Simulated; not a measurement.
**Mn3GeC: exchange against strain, a fit and a prediction**

One exchange coupling of Mn3GeC was computed for several values of isotropic strain. Fit a simple law to all rows but one, and predict the row left out.

Calculated with an electronic-structure code; PBEsol; plane-wave spin-polarised DFT, collinear, PAW, exchange couplings from one run's states; PAW set soft_1.

In doubt: couplings from runs with rigid moments are approximate, which bears on exchange couplings and what follows from them.

## Step 1: Starting point

Symmetry: Pm-3m, No. 221, cubic system. Conventional cell: a = 3.793 Å, b = 3.793 Å, c = 3.793 Å, α = 90.00°, β = 90.00°, γ = 90.00°. Mn has 2 C at 1.90 Å and 4 Ge at 2.68 Å and 8 Mn at 2.68 Å nearest. Ge has 12 Mn at 2.68 Å nearest. C has 6 Mn at 1.90 Å nearest. Farther neighbours are not listed.

## Step 2: The reference run

input.yaml reads:

```yaml
crystal:
  lattice:
    - [3.793362, 0.0, 0.0]
    - [0.0, 3.793362, 0.0]
    - [0.0, 0.0, 3.793362]
  atoms:
    - { symbol: Mn, position: [0.5, 0.0, 0.5], spin: 0.9 }
    - { symbol: Mn, position: [0.0, 0.5, 0.5], spin: 0.9 }
    - { symbol: Mn, position: [0.5, 0.5, 0.0], spin: 0.9 }
    - { symbol: Ge, position: [0.0, 0.0, 0.0] }
    - { symbol: C, position: [0.5, 0.5, 0.5] }
magnetization:
  spin_polarized: true
kpoints:
  mp_grid: { grid: [10, 10, 10] }
  band_path:
    path:
      - [0.0, 0.0, 0.0]
      - [0.0, 0.5, 0.0]
      - [0.5, 0.5, 0.0]
      - [0.0, 0.0, 0.0]
      - [0.5, 0.5, 0.5]
      - [0.0, 0.5, 0.0]
      - [0.5, 0.5, 0.5]
    npoints: 11
hamiltonian:
  xc: pbesol
  pseudopotentials: { kind: paw, paw: { folder: soft_1 }, xc_functional: pbe }
scf:
  occupations: { method: fermi_dirac, width: 0.1 }
  lower_state_search: "off"
output:
  write_bands: true
  eigenstates:
    nscf_kmesh: { grid: [10, 10, 10] }
    top_band: c64
    exchange_couplings: { magnetic: [{ species: Mn }], moments: rigid }
checkpoint:
  read: ground.run
```

Launch:

```sh
dft run input.yaml --threads 4 --pin off --max-ram 8192MiB --backend cpu --events-out ev --progress --plain --runs-dir out
```

Numbers of over 12 decimals in the logs are rounded to 6 here.

The program printed:

```text
[...]
k-point 0 ↑: bands = [... 28 lower, 16.2451, 16.2451, 16.7663, 16.7663, 17.9281, 18.0064, 18.0064, 18.0064, ... 4 higher]
  k-point 1 ↑: bands = [... 28 lower, 16.2599, 16.2599, 16.5108, 16.7677, 17.8701, 18.0065, 18.0408, 18.0408, ... 4 higher]
  k-point 2 ↑: bands = [... 28 lower, 16.1023, 16.2945, 16.2945, 16.7688, 17.7011, 18.0069, 18.1829, 18.1829, ... 4 higher]
  k-point 55 ↓: bands = [... 28 lower, 16.4008, 16.4008, 16.4008, 18.1680, 18.1680, 18.7392, 18.7392, 18.7392, ... 4 higher]
[key lines of the parts left out:]
SCF converged after 2 iterations
Magnetization: 2.9356 μB (32.9678 up, 30.0322 down)
Free energy (F): -16107.148193 eV
Fermi energy:    17.295025 eV
```

Run time: 29 s. Hardware: 4 threads of Arm Neoverse V1, shared host; peak memory 0.6 GiB; 1.9 min of CPU time.

The state is ferromagnetic, the couplings are taken by the formula for rigid moments, and E = −Σ J_ij e_i·e_j over ordered pairs of unit vectors. The series follows the Mn–Mn pairs at 3.79 Å that are the strongest in this run (other pairs at that distance have -2.33 to -2.33 meV and are not followed). The other runs scale the cell and the atoms with it by 1 + ε, without relaxing, and converge the same order anew.

## Step 3: The series

| strain ε (%) | J (meV) | mean-field temperature (K) | largest moment (μB) | cheapest rotation on the mesh | gap |
| --- | --- | --- | --- | --- | --- |
| -4 | 1.579 | 299 | 0.74 | not negative | none |
| -2 | 2.105 | 267 | 0.81 | not negative | none |
| -1 | 2.434 | 242 | 0.85 | not negative | none |
| 0 | 2.816 | 210 | 0.90 | not negative | none |
| +1 | 3.269 | 181 | 0.96 | negative | none |
| +2 | ? | ? | ? | ? | ? |
| +4 | 5.684 | 381 | 1.29 | negative | none |

The cheapest rotation is the lowest energy of a small turn of the moments; a negative one marks a state that is not the lowest by its couplings. Wanted: J at strain ε = +2 %.

## Step 4: The fit

J is a net of several terms, and no law is assured; as a first guess try a power of the distance, |J| ∝ d^(−n), a straight line of ln|J| against ln(1 + ε): ln|J| = a + b ln(1 + ε), with n = −b.

| x = ln(1 + ε) | y = ln\|J\| | x − x̄ | y − ȳ | fit |
| --- | --- | --- | --- | --- |
| -0.04082 | 0.4568 | -0.0372 | -0.551 | 0.4166 |
| -0.02020 | 0.7443 | -0.0166 | -0.264 | 0.7447 |
| -0.01005 | 0.8895 | -0.00640 | -0.118 | 0.9062 |
| 0 | 1.035 | 0.00365 | 0.0273 | 1.066 |
| 0.009950 | 1.184 | 0.0136 | 0.176 | 1.224 |
| 0.03922 | 1.738 | 0.0429 | 0.730 | 1.690 |

With x̄ = -0.003651 and ȳ = 1.008, least squares gives b = Σ(x − x̄)(y − ȳ)/Σ(x − x̄)² = 15.91 and a = ȳ − b x̄ = 1.066. At x = 0.01980 the line gives y = 1.381, so J = 3.98 meV.

## Step 5: Outcome

```
J predicted by the fit                     : 3.98 meV
J of the withheld run                      : 3.84 meV
mean-field temperature of the withheld run : 220 K
largest moment of the withheld run         : 1.03 μB
its cheapest rotation and gap              : negative, none
```

In words: The fit predicts 3.98 meV, and the withheld run gave 3.84 meV: a miss of 3.7 %. The line holds the rows used within 5 % of J. In 3 of the 7 runs the program gave no Tyablikov temperature (state not lowest). At -4, -2 and -1 another pair is stronger than the one followed. Where the cheapest rotation is negative the state is not the lowest by its own couplings, or nearly so, and the mean-field temperature can be that of another order; the fit is made on J alone. At constrained moments the reference run gives 3.24 meV for these pairs.

Caveats: Computed site moments are counted inside spheres whose size follows the cell. Couplings at rigid moments can miss size and sign. Atoms were strained with the cell and not relaxed. Temperatures are mean-field values for classical spins, which lie above the model's own transition. Against total energies, these couplings put the other orders at 18 meV («antiferro q=(1/2,1/2,1/2) +−+−+−», self-consistent 4.4), 25 meV («antiferro q=(0,0,1/2) +−+−+−», self-consistent 27), 33 meV («ferri ++−», self-consistent 37) and 35 meV («antiferro q=(0,0,1/2) +−−++−», self-consistent 43) a magnetic atom above «ferro +++» (free energies at a smearing of 0.1 eV; pairs out to 8.0 Å, the last 1 Å of which moves the sums by up to 6.6 meV; q in fractions of the reciprocal vectors of the smallest cell). The cell is a computed entry of a database, at its computed volume; whether it is the phase that this substance takes at low temperature was not checked, so the results belong to this structure alone. The program's own search for lower states was off in the run that this rests on.

[Logs and program files are shortened in this print: banners, set-up blocks, solver, clock and traceback lines can be left out without a mark of their own.]

[Logs are printed without paths, hosts, clocks, repeated set-up lines and the standing remarks that a program may print on its own settings, such as how far it seeks lower states.]

[Hosts, paths, dates, database ids (printed as entryN), source tags and the programs' standing remarks are cut or masked in the printed files.]

[Where a cell is said to come from a database of computed structures, the database is the Materials Project.]
